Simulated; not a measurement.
# LiF (Griceite, Fm-3m): optical mode 1 T1u, doublet against strain, fitted and tested on a withheld row

System: LiF (Griceite, Fm-3m), 1 Li and 1 F in the cell. From the study “LiF (Griceite, Fm-3m) under biaxial strain in the (001) plane”.

Method: DFT LDA, scalar-relativistic, plane waves, PAW; PAW set soft_1. Settings shared by all rows: cutoff 420 eV. These are harmonic frequencies at zero temperature: anharmonic shifts, linewidths and thermal expansion are left out. The PAW files were made for PBE; the program adapts parts of them to the functional of the run, but their partial waves stay those of PBE, an approximation that was not tested in this session. Only the zone centre was solved, so an instability at another wavevector cannot show here.

Without the LO-TO term; optical modes are counted from below at rest and tracked from member to member by their patterns, and modes that stay within 0.3 cm⁻¹ of each other stand once; labels, where given, are those at rest; the edges not held and the atoms are relaxed in each cell.

The table, with one value held back:

```
strain (%)  optical mode 1 T1u, doublet (cm⁻¹)
        -4                               465.9
        -3                                   ?
        -2                               401.3
        -1                               369.9
         0                               339.1
         1                               308.5
         2                               278.0
         3                               247.3
         4                               215.9
```

Q: What optical mode 1 T1u, doublet should the row at strain = -3 % hold? Fit a suitable law to the other rows.

**Law.** A mode that keeps its pattern shifts smoothly with strain, linearly at first; a cubic holds the slope and its change. In symbols, ω = c0 + c1 x + c2 x² + c3 x³, x in %, with optical mode 1 T1u, doublet in cm⁻¹.

**Fit.** Least squares on 8 rows gives c0 = 339.14, c1 = -30.656, c2 = 0.11268 and c3 = -0.036855.

```
strain (%)  computed     fit  computed − fit
        -4     465.9  465.93           -0.03
        -2     401.3  401.20            0.10
        -1     369.9  369.95           -0.05
         0     339.1  339.14           -0.04
         1     308.5  308.56           -0.06
         2     278.0  277.98            0.02
         3     247.3  247.19            0.11
         4     215.9  215.96           -0.06
```

At zero strain the mode shifts by -30.7 cm⁻¹, or -9.04 %, for each percent of strain.

**Prediction.** At strain = -3 % the law predicts 433.12 cm⁻¹. The computed value is 433.2 cm⁻¹, 0.08 above the prediction (under 0.1 % of it). The row lies between fitted rows, so this is an interpolation. The miss is 1.3 times the rms residual of the fit, 0.07.

Measured cost of this study's runs, whether or not they are used above (LDA, LiF, 2 atoms, cutoff 420 eV), all on 4 threads of Arm Neoverse N1, shared host:

| run | k-mesh | runs | wall time |
| --- | --- | --- | --- |
| cell relaxation | 10×10×10 | 2 | 0.81 to 2.6 s each |
| cell relaxation | 12×12×12 | 9 | 1.6 to 6.7 s each |
| DFPT phonons | 12×12×12 | 9 | 6.2 to 17 s each |

[Logs are printed without paths, hosts, clocks, repeated set-up lines and the standing remarks that a program may print on its own settings, such as how far it seeks lower states.]

[Hosts, paths, dates, database ids (printed as entryN), source tags and the programs' standing remarks are cut or masked in the printed files.]
